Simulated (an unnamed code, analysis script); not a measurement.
# Easy axis and orbital moments of CmPd3

Which way do the moments of CmPd3 point, and how firm is the answer?

Program: the unnamed code. Level of theory: PBE with U = 1 eV on Cm f (ortho-atomic projectors), PAW set soft_2. Results are calculated unless marked as measured.

In doubt: an open 5f shell, unless half filled, can sit in one of many states, so energies may not be the lowest and differences between runs may mislead.

## (1) The starting structure

The structure is cubic, space group Pm-3m (No. 221). The conventional cell has a = 4.147 Å, b = 4.147 Å, c = 4.147 Å, α = 90.00°, β = 90.00°, γ = 90.00°. Nearest to Cm lie 12 Pd at 2.93 Å. Nearest to Pd lie 4 Cm at 2.93 Å and 8 Pd at 2.93 Å. Farther neighbours are not listed.

Coordinates:

```cif
data_structure
_symmetry_space_group_name_H-M 'Pm-3m'
_symmetry_Int_Tables_number 221
_cell_length_a 4.1470
_cell_length_b 4.1470
_cell_length_c 4.1470
_cell_angle_alpha 90.000
_cell_angle_beta 90.000
_cell_angle_gamma 90.000
_cell_volume 71.32
loop_
_atom_site_label
_atom_site_type_symbol
_atom_site_symmetry_multiplicity
_atom_site_Wyckoff_symbol
_atom_site_fract_x
_atom_site_fract_y
_atom_site_fract_z
_atom_site_occupancy
Cm1 Cm 1 a 0.00000 0.00000 0.00000 1
Pd1 Pd 3 c 0.00000 0.50000 0.50000 1
```

## (2) Collinear start 1: ferro +

The order that a run ends on hangs on its start, so several orders are typed, some in doubled cells, and the lowest is carried on. The program's own search can turn an unstable start over.

Contents of input.yaml:

```yaml
crystal:
  lattice:
    - [4.147, 0.0, 0.0]
    - [0.0, 4.147, 0.0]
    - [0.0, 0.0, 4.147]
  atoms:
    - { symbol: Cm, position: [0.0, 0.0, 0.0], spin: 7.0 }
    - { symbol: Pd, position: [0.0, 0.5, 0.5] }
    - { symbol: Pd, position: [0.5, 0.0, 0.5] }
    - { symbol: Pd, position: [0.5, 0.5, 0.0] }
magnetization:
  spin_polarized: true
kpoints:
  mp_grid: { grid: [6, 6, 6] }
hamiltonian:
  xc: pbe
  hubbard:
    projectors: ortho-atomic
    sites: [{ species: Cm, l: f, u_eff: 1.0 }]
scf:
  occupations: { method: fermi_dirac, width: 0.03 }
  max_iter: 120
  convergence: { dr2_threshold: 1.0e-08 }
output:
  write_density: true
  write_potential: true
  elf: true
  volumetric_format: npy
```

Started as:

```bash
$ dft run input.yaml --threads 1 --pin off --max-ram 2048MiB --backend cpu --events-out ev --progress --plain --runs-dir out
```

Numbers of over 12 decimals in the logs are rounded to 6 here.

The program printed:

```text
Engine: dft, aarch64-unknown-linux-gnu
Pseudopotentials: kind: paw
Pseudopotential: Cm, paw, valence charge 18, recommended cutoff 420 eV (normal), Cm.paw
Pseudopotential: Pd, paw, valence charge 18, recommended cutoff 420 eV (normal), Pd.paw
Functional definition: PBE
  parameter kappa = 0.804
  parameter beta = 0.066725
  exchange = pbe_x(kappa = kappa, mu = beta*pi^2/3)
  correlation = pbe_c(beta = beta)
Crystal: 4 atoms, lattice volume = 71.318 Å³
Basis set: ecut = 420 eV, 1365 PW (Γ)
Bands: 48, of which v1, the nominal top of the filled ones, is band 36 counted from 1 (35 counted from 0)
Symmetry: 48 space group operations
Space group: Pm-3m (ITA 221), of the structure as read, at distance tolerance 4.1e-5 Å
Magnetic group: BNS 221.92 (UNI 1594), of the structure as read, at distance tolerance 4.1e-5 Å
k-points: 20 of 216
Non-local potential: Cm, projectors of the file, l = 0: 3, l = 1: 2, l = 2: 2, l = 3: 3
Non-local potential: Pd, projectors of the file, l = 0: 2, l = 1: 2, l = 2: 2, l = 3: 1
PAW form: soft (Blöchl's): semilocal exchange-correlation on the pseudo side does not see the compensation charge
PAW one-centre angular grid: Cm, 590 points (default); XC on 64 Gauss nodes
PAW one-centre angular grid: Pd, 590 points (default); XC on 64 Gauss nodes
Initial density: superposition of atomic densities (chi_scale 0.1, normalization cell, long waves kept (reshape's long-wave potential 0.00 eV rms))
Starting moments: Σ|m| = 7 μB on 1 of 4 sites
Initial wavefunctions: pseudopotential atomic-orbital guess
Functional: x = pbe(κ = 0.804, μ = 0.219515), c = pbe(β = 0.066725)
SCF iter   1: F=—  HF=-37132.367646 eV  |F-HF|=—  |Δ(HF+E_count)|=         —  Δρ=1.64e-1 (↑1.64e-1 ↓1.63e-1)  dr2=1.27e2  dr2_m=1.91e-2  M=6.962 μB ∫|m|=7.137 μB  β_m=0.30  ethr=3.10e-3  ⟨swp⟩=6.0  Hψ=6180  notcnv=0
Mixer restart at iter 1: flushing history
preconditioner: auto → Kerker (q_TF=auto, 2.733 Å⁻¹)  [metal: Δε(μ)=0.041 eV  Ē_g=8.693 eV  σ=0.030 eV  W_gap=0.31  n_scr=26 (ndim 8)  ℏωp=29.8 eV  f_vac=0.000  D(μ)=2.54/eV (n_scr^D=18)]
spin=Collinear: Kerker preconditioning applied to the charge; magnetization (m = ρ↑ − ρ↓) channel mixes plain (no charge-response kernel on spin).
SCF iter   2: F=—  HF=-37117.504436 eV  |F-HF|=—  |Δ(HF+E_count)|=    1.49e1  Δρ=4.97e-2 (↑4.62e-2 ↓4.97e-2)  dr2=1.23e1  dr2_m=4.92e-3  M=7.069 μB ∫|m|=7.069 μB  β_m=0.36  ethr=3.10e-3  ⟨swp⟩=3.1  Hψ=4348  notcnv=0  defer=100
SCF iter   3: F=—  HF=-37115.861760 eV  |F-HF|=—  |Δ(HF+E_count)|=    1.64e0  Δρ=1.71e-2 (↑1.71e-2 ↓1.71e-2)  dr2=8.91e-1  dr2_m=2.04e-3  M=6.999 μB ∫|m|=7.013 μB  β_m=0.68  ethr=3.10e-3  ⟨swp⟩=2.0  Hψ=3208  notcnv=0  defer=130
SCF iter   4: F=—  HF=-37115.742256 eV  |F-HF|=—  |Δ(HF+E_count)|=   1.20e-1  Δρ=5.60e-3 (↑5.01e-3 ↓5.60e-3)  dr2=4.71e-2  dr2_m=8.35e-4  M=7.023 μB ∫|m|=7.042 μB  β_m=0.63  ethr=1.24e-3  ⟨swp⟩=2.2  Hψ=3859  notcnv=0  defer=130
SCF iter   5: F=—  HF=-37115.773216 eV  |F-HF|=—  |Δ(HF+E_count)|=   3.10e-2  Δρ=4.02e-3 (↑2.21e-3 ↓4.02e-3)  dr2=1.94e-2  dr2_m=2.32e-3  M=7.057 μB ∫|m|=7.066 μB  β_m=0.82  ethr=6.54e-5  ⟨swp⟩=2.2  Hψ=3306  notcnv=0  defer=126
SCF iter   6: F=—  HF=-37115.798497 eV  |F-HF|=—  |Δ(HF+E_count)|=   2.53e-2  Δρ=1.93e-3 (↑7.74e-4 ↓1.93e-3)  dr2=5.85e-3  dr2_m=3.28e-4  M=7.093 μB ∫|m|=7.096 μB  β_m=0.91  ethr=2.70e-5  ⟨swp⟩=2.0  Hψ=3194  notcnv=0  defer=126
SCF iter   7: F=—  HF=-37115.800744 eV  |F-HF|=—  |Δ(HF+E_count)|=   2.25e-3  Δρ=3.64e-4 (↑3.64e-4 ↓3.00e-4)  dr2=2.99e-4  dr2_m=2.73e-5  M=7.109 μB ∫|m|=7.111 μB  β_m=0.95  ethr=8.13e-6  ⟨swp⟩=2.0  Hψ=3484  notcnv=0  defer=126
SCF iter   8: F=—  HF=-37115.800824 eV  |F-HF|=—  |Δ(HF+E_count)|=   7.95e-5  Δρ=2.23e-4 (↑2.23e-4 ↓1.34e-4)  dr2=4.76e-5  dr2_m=4.38e-6  M=7.109 μB ∫|m|=7.112 μB  β_m=0.98  ethr=4.15e-7  ⟨swp⟩=2.1  Hψ=2935  notcnv=0  defer=125
SCF iter   9: F=—  HF=-37115.800826 eV  |F-HF|=—  |Δ(HF+E_count)|=   2.11e-6  Δρ=6.49e-5 (↑6.49e-5 ↓5.34e-5)  dr2=8.71e-6  dr2_m=2.67e-7  M=7.111 μB ∫|m|=7.113 μB  β_m=0.99  ethr=6.61e-8  ⟨swp⟩=1.5  Hψ=2117  notcnv=0  defer=125
SCF iter  10: F=—  HF=-37115.800824 eV  |F-HF|=—  |Δ(HF+E_count)|=   2.10e-6  Δρ=1.08e-5 (↑1.08e-5 ↓9.02e-6)  dr2=2.96e-7  dr2_m=2.32e-8  M=7.112 μB ∫|m|=7.114 μB  β_m=0.99  ethr=1.21e-8  ⟨swp⟩=2.2  Hψ=2916  notcnv=0  defer=125
SCF iter  11: F=—  HF=-37115.800824 eV  |F-HF|=—  |Δ(HF+E_count)|=   2.00e-8  Δρ=2.26e-6 (↑1.83e-6 ↓2.26e-6)  dr2=7.33e-9  dr2_m=1.21e-9  M=7.112 μB ∫|m|=7.115 μB  β_m=1.00  ethr=4.11e-10  ⟨swp⟩=2.0  Hψ=2734  notcnv=0  defer=125
SCF iter  12: F=-37115.800824 eV  HF=-37115.800824 eV  |F-HF|=2.62e-10  |Δ(HF+E_count)|=   1.56e-8  Δρ=5.62e-7 (↑5.28e-7 ↓5.62e-7)  dr2=1.96e-10  dr2_m=1.40e-10  M=7.112 μB ∫|m|=7.115 μB  ethr=1.02e-11  ⟨swp⟩=7.0  Hψ=6713  notcnv=0
SCF 1 converged in 12 iterations: F = -37115.800824 eV  dr2 = 1.96e-10
  greatest PAW one-centre occupation: 0.999 electrons in one spin orbital (limit 2), on the Pd atom at site 3 (counted from 0), in its partial waves of l = 0
SCF converged after 12 iterations
Magnetization: 7.1124 μB (39.5562 up, 32.4438 down)
Absolute magnetization: 7.1155 μB (∫|ρ↑−ρ↓|, with the PAW one-centre terms)
Spin contamination: 0.0664 ħ² per cell (⟨S²⟩ above its minimum at these occupations)
Per-site moments (μB) at R_I (Å): [(6.716795, 1.209603), (0.035381, 1.209603), (0.035381, 1.209603), (0.035381, 1.209603)]
Free energy (F): -37115.800824 eV
Harris-Foulkes:  -37115.800824 eV  (|F-HF|=2.62e-10)
Internal energy: -37115.790653 eV  (E = F + TS)
E sigma→0 (E₀):  -37115.795739 eV
Entropy (-TS):   -0.010171 eV (-2.543 meV/atom)
Fermi energy:    18.604258 eV
--- Per-component energies (eV) ---
  E_band       = -368.279914
  E_kinetic    = 1907.172619
  E_local      = -7187.403774  (includes V_loc(G=0)·N_el)
  E_nonlocal   = 1431.991818
  E_hartree    = 2891.531491
  E_xc         = -684.997806
  E_vxc        = -830.959772  (∫ρ·V_xc dr)
  E_hubbard    = 0.111670  (on-site DFT+U / exact-exchange correction)
  E_vhub       = -3.371920  (the Hubbard potential's part of the band-sum identity)
  E_paw        = -25158.014126  (= ΣΔE_a)
  E_vpaw       = -1468.771792  (= ΣTr[D̂ρ^β])
  E_aug_tail   = 0.000648  (compensation charges beyond the density's cutoff)
  E_ewald      = -10316.183194
  E_smearing   = -0.010171  (= −TS)
  E_closure    = 0.000000  (closes the sum)
  Σ components = -37115.800824   (vs F -37115.800824, Δ=0.00e0)
--- Band table (eV; the first three rows and the last of 40) ---
  k-point 0 ↑: bands = [... 32 lower, 16.3524, 17.5794, 17.5794, 18.0498, 18.4916, 18.4916, 18.4916, 22.2084, ... 8 higher]
  k-point 1 ↑: bands = [... 32 lower, 16.6129, 17.4541, 17.6617, 17.9142, 18.0896, 18.0896, 18.4920, 20.6251, ... 8 higher]
  k-point 2 ↑: bands = [... 32 lower, 16.9925, 17.1934, 17.3325, 17.3325, 17.5750, 17.8343, 18.4930, 18.6367, ... 8 higher]
  k-point 19 ↓: bands = [... 32 lower, 20.5503, 20.5503, 20.5503, 20.8697, 20.8697, 20.8697, 21.4710, 21.4710, ... 8 higher]
Occupation matrices written to <dir>
```

It took 11 s on 1 thread of Arm Neoverse V2, shared host; peak memory 0.48 GiB.

The column dr2 measures how far the density is from self-consistency, as an energy; F and HF (Harris–Foulkes) agree once it is small.

It ends ferromagnetic, with 6.72 μB on the largest site.

## (3) Collinear start 2: antiferro q=(1/2,1/2,1/2) +-

A self-consistent run from these starting moments shows which magnetic state they lead to.

input.yaml, the sections that differ from step 2:

```yaml
crystal:
  lattice:
    - [8.294, 0.0, 0.0]
    - [4.147, 4.147, 0.0]
    - [4.147, 0.0, 4.147]
  atoms:
    - { symbol: Cm, position: [0.0, 0.0, 0.0], spin: 7.0 }
    - { symbol: Cm, position: [0.5, 0.0, 0.0], spin: -7.0 }
    - { symbol: Pd, position: [0.5, 0.5, 0.5] }
    - { symbol: Pd, position: [0.0, 0.5, 0.5] }
    - { symbol: Pd, position: [0.0, 0.0, 0.5] }
    - { symbol: Pd, position: [0.5, 0.0, 0.5] }
    - { symbol: Pd, position: [0.0, 0.5, 0.0] }
    - { symbol: Pd, position: [0.5, 0.5, 0.0] }
kpoints:
  mp_grid: { grid: [3, 6, 6] }
# magnetization, hamiltonian, scf: as in step 2
# output: removed
```

The program printed:

```text
[...]
Crystal: 8 atoms, lattice volume = 142.637 Å³
Basis set: ecut = 420 eV, 2741 PW (Γ)
Bands: 95, of which v1, the nominal top of the filled ones, is band 72 counted from 1 (71 counted from 0)
Symmetry: 48 space group operations
[...]
k-points: 10 of 108
[...]
Starting moments: Σ|m| = 14 μB on 2 of 8 sites
[...]
Free energy (F): -74231.654073 eV
[...]
Internal energy: -74231.643975 eV  (E = F + TS)
E sigma→0 (E₀):  -74231.649024 eV
Entropy (-TS):   -0.010098 eV (-1.262 meV/atom)
Fermi energy:    18.561761 eV
[...]
Occupation matrices written to <dir>
[key lines of the parts left out:]
SCF converged after 13 iterations
Magnetization: 0.0000 μB (72.0000 up, 72.0000 down)
```

It took 17 s on 1 thread; peak memory 0.67 GiB.

It ends antiferromagnetic, with 6.72 μB on the largest site.

## (4) Collinear start 3: antiferro q=(0,1/2,1/2) +-

A self-consistent run from these starting moments shows which magnetic state they lead to.

This run holds the same structure in another cell (a 8.294 → 4.147 Å, b 5.865 → 8.294 Å, α 60.0 → 45.0°, β 45.0 → 90.0°, γ 45.0 → 90.0°).

input.yaml, the sections that differ from step 3:

```yaml
crystal:
  lattice:
    - [4.147, 0.0, 0.0]
    - [0.0, 8.294, 0.0]
    - [0.0, 4.147, 4.147]
  atoms:
    - { symbol: Cm, position: [0.0, 0.0, 0.0], spin: 7.0 }
    - { symbol: Cm, position: [0.0, 0.5, 0.0], spin: -7.0 }
    - { symbol: Pd, position: [0.0, 0.0, 0.5] }
    - { symbol: Pd, position: [0.0, 0.5, 0.5] }
    - { symbol: Pd, position: [0.5, 0.75, 0.5] }
    - { symbol: Pd, position: [0.5, 0.25, 0.5] }
    - { symbol: Pd, position: [0.5, 0.25, 0.0] }
    - { symbol: Pd, position: [0.5, 0.75, 0.0] }
kpoints:
  mp_grid: { grid: [6, 3, 6] }
# magnetization, hamiltonian, scf: as in step 3
```

The program printed:

```text
[...]
Crystal: 8 atoms, lattice volume = 142.637 Å³
Basis set: ecut = 420 eV, 2737 PW (Γ)
Bands: 95, of which v1, the nominal top of the filled ones, is band 72 counted from 1 (71 counted from 0)
Symmetry: 16 space group operations
[...]
k-points: 24 of 108
[...]
Starting moments: Σ|m| = 14 μB on 2 of 8 sites
[...]
Free energy (F): -74231.615085 eV
[...]
Internal energy: -74231.592190 eV  (E = F + TS)
E sigma→0 (E₀):  -74231.603637 eV
Entropy (-TS):   -0.022895 eV (-2.862 meV/atom)
Fermi energy:    18.578390 eV
[...]
Occupation matrices written to <dir>
[key lines of the parts left out:]
SCF converged after 15 iterations
Magnetization: 0.0000 μB (72.0000 up, 72.0000 down)
```

Elapsed: 42 s, on 1 thread; peak memory 0.84 GiB.

It ends antiferromagnetic, with 6.70 μB on the largest site.

## (5) The collinear states

```
                 typed order  atoms        final state  energy (meV/atom)  largest moment (μB)
                     ferro +      4      ferromagnetic               6.55                 6.72
antiferro q=(1/2,1/2,1/2) +-      8  antiferromagnetic               0.00                 6.72
  antiferro q=(0,1/2,1/2) +-      8  antiferromagnetic               4.87                 6.70
```

The session goes on from the lowest state with moments found, typed antiferro q=(1/2,1/2,1/2) +-.

Spin moment in the atom's sphere by atom:

```
atom  spin moment in the atom's sphere (μB)
 Cm1                                   6.72
 Cm2                                  -6.72
 Pd3                                   0.00
 Pd4                                   0.00
 Pd5                                   0.00
 Pd6                                   0.00
 Pd7                                   0.00
 Pd8                                   0.00
```

Tables count atoms from 1; parts of the log count from 0.

## (6) Denser mesh

Levels at the Fermi energy are partly filled, so moments and energy differences can hang on the k-mesh, and the state is solved again on a denser one.

input.yaml, the sections that differ from step 4:

```yaml
crystal:
  lattice:
    - [8.294, 0.0, 0.0]
    - [4.147, 4.147, 0.0]
    - [4.147, 0.0, 4.147]
  atoms:
    - { symbol: Cm, position: [0.0, 0.0, 0.0], spin: 6.72 }
    - { symbol: Cm, position: [0.5, 0.0, 0.0], spin: -6.72 }
    - { symbol: Pd, position: [0.5, 0.5, 0.5] }
    - { symbol: Pd, position: [0.0, 0.5, 0.5] }
    - { symbol: Pd, position: [0.0, 0.0, 0.5] }
    - { symbol: Pd, position: [0.5, 0.0, 0.5] }
    - { symbol: Pd, position: [0.0, 0.5, 0.0] }
    - { symbol: Pd, position: [0.5, 0.5, 0.0] }
kpoints:
  mp_grid: { grid: [9, 9, 9] }
basis:
  ecutwfc: 420.0
checkpoint:
  read: start
  write: ck
  compress: false
  write_wavefunctions: false
  write_every: 100000
# magnetization, hamiltonian, scf: as in step 4
```

Started as:

```bash
$ dft run input.yaml --threads 4 --pin off --max-ram 8192MiB --backend cpu --events-out ev --progress --plain --runs-dir out
```

The program printed:

```text
[...]
Free energy (F): -74231.713426 eV
[...]
Internal energy: -74231.704003 eV  (E = F + TS)
E sigma→0 (E₀):  -74231.708714 eV
Entropy (-TS):   -0.009423 eV (-1.178 meV/atom)
Fermi energy:    18.578824 eV
[...]
Occupation matrices written to <dir>
[key lines of the parts left out:]
SCF converged after 8 iterations
Magnetization: -0.0000 μB (72.0000 up, 72.0000 down)
```

Elapsed: 12 s, on 4 threads; peak memory 1.2 GiB.

Spin moment in the atom's sphere by atom:

| atom | spin moment in the atom's sphere (μB) |
| --- | --- |
| Cm1 | 6.71 |
| Cm2 | -6.71 |
| Pd3 | 0.00 |
| Pd4 | 0.00 |
| Pd5 | 0.00 |
| Pd6 | 0.00 |
| Pd7 | 0.00 |
| Pd8 | 0.00 |

The run ends antiferromagnetic, with a net moment of 0 μB a cell.

The folder named start holds the saved collinear state.

(Continued in part 2 of 2.)

[Logs and program files are shortened in this print: banners, set-up blocks, solver, clock and traceback lines can be left out without a mark of their own.]

[Logs are printed without paths, hosts, clocks, repeated set-up lines and the standing remarks that a program may print on its own settings, such as how far it seeks lower states.]

[Hosts, paths, dates, database ids (printed as entryN), source tags and the programs' standing remarks are cut or masked in the printed files.]
